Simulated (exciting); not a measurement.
CaCl2 (Hydrophilite), space group Pnnm, Ca K edge of atom 1, with 2 Cl at 2.70 Å and 4 Cl at 2.77 Å (distorted octahedral, site symmetry 2/m); the tensor is averaged over the atoms equivalent by symmetry. Method: exciting, all-electron LAPW+lo, LDA, exchange and screened direct term (singlet BSE), 2×2×4 shifted k points, 65 conduction bands, |G+q| up to 3 bohr⁻¹, full RPA screening with nempty = 105, Lorentzian half width 0.45 eV.

```xyz
6
Lattice="6.2400 0.0000 0.0000 0.0000 6.4300 0.0000 0.0000 0.0000 4.2000" Properties=species:S:1:pos:R:3 pbc="T T T"
Ca    3.1200    3.2150    2.1000
Ca    0.0000    0.0000    0.0000
Cl    1.4040    5.3047    2.1000
Cl    4.8360    1.1252    2.1000
Cl    4.5240    4.3403    0.0000
Cl    1.7160    2.0897    0.0000
```

Energy from the Kohn–Sham onset, core level to the lowest empty state found on the meshes used; scaled to the maximum of the polarisation mean:

```tsv
E (eV)	curve 1	curve 2	curve 3
-4.5	0.02	0.02	0.02
-4.0	0.02	0.02	0.02
-3.5	0.03	0.03	0.03
-3.0	0.04	0.03	0.03
-2.5	0.05	0.05	0.04
-2.0	0.06	0.06	0.06
-1.5	0.09	0.09	0.08
-1.0	0.16	0.17	0.14
-0.5	0.35	0.35	0.31
0.0	0.63	0.62	0.58
0.5	0.82	0.77	0.67
1.0	0.72	0.76	0.59
1.5	0.74	0.71	0.58
2.0	0.67	0.71	0.67
2.5	0.58	0.57	0.67
3.0	0.74	0.67	0.79
3.5	1.01	0.86	1.07
4.0	0.76	0.74	1.16
4.5	0.60	0.59	0.66
5.0	0.58	0.53	0.46
5.5	0.51	0.46	0.37
6.0	0.43	0.42	0.35
6.5	0.35	0.45	0.37
7.0	0.30	0.47	0.43
7.5	0.27	0.44	0.48
8.0	0.34	0.43	0.49
8.5	0.38	0.36	0.32
9.0	0.30	0.31	0.26
9.5	0.27	0.30	0.24
10.0	0.28	0.29	0.22
10.5	0.42	0.31	0.26
11.0	0.39	0.30	0.26
11.5	0.40	0.31	0.30
12.0	0.36	0.25	0.30
12.5	0.28	0.24	0.32
13.0	0.29	0.25	0.35
13.5	0.23	0.30	0.33
14.0	0.20	0.39	0.26
14.5	0.22	0.36	0.22
15.0	0.30	0.26	0.23
15.5	0.28	0.22	0.24
16.0	0.33	0.24	0.28
16.5	0.34	0.32	0.34
17.0	0.29	0.30	0.26
17.5	0.26	0.25	0.21
18.0	0.23	0.21	0.18
```

The database entry behind the starting cell differs from later determinations by our own check (axes up to 0.7 % off later determinations), so it need not match the best structure at ambient conditions.

**Question.** The curves are the diagonal elements of Im ε for ε ∥ a, ∥ b and ∥ c. Which is which?

Curve 1: ε ∥ a, maxima 0.4 eV (0.82), 1.4 eV (0.74) and 3.5 eV (1.01); 6 lower ones aren't listed. Curve 2: ε ∥ b, maxima 0.7 eV (0.81), 1.8 eV (0.73) and 3.5 eV (0.86); 5 lower ones aren't listed. Curve 3: ε ∥ c, maxima 0.5 eV (0.68), 3.8 eV (1.24) and 7.9 eV (0.51); 2 lower ones aren't listed. A K edge probes the empty p states along ε, which follow the bonds' lengths and directions.

Wall times in the study that this comes from, which may hold more runs than are used here (exciting, LDA, LAPW, CaCl2, 6 atoms), all on 2 MPI ranks of Arm Neoverse N1, shared host:

| run | k-mesh | empty bands | runs | wall time |
| --- | --- | --- | --- | --- |
| SCF | 3×2×4 | – | 2 | 99 s to 1.7 min each |
| core-level BSE | 2×2×4 | 65 | 1 | 50 min |

Each time is that of one step. Some steps read the files of earlier runs, which need not all be listed here.

[Banner, clock and machine lines of the logs are left out without a mark of their own.]

[Logs are printed without paths, hosts, clocks, repeated set-up lines and the standing remarks that a program may print on its own settings, such as how far it seeks lower states.]

[Hosts, paths, dates, database ids (printed as entryN), source tags and the programs' standing remarks are cut or masked in the printed files.]
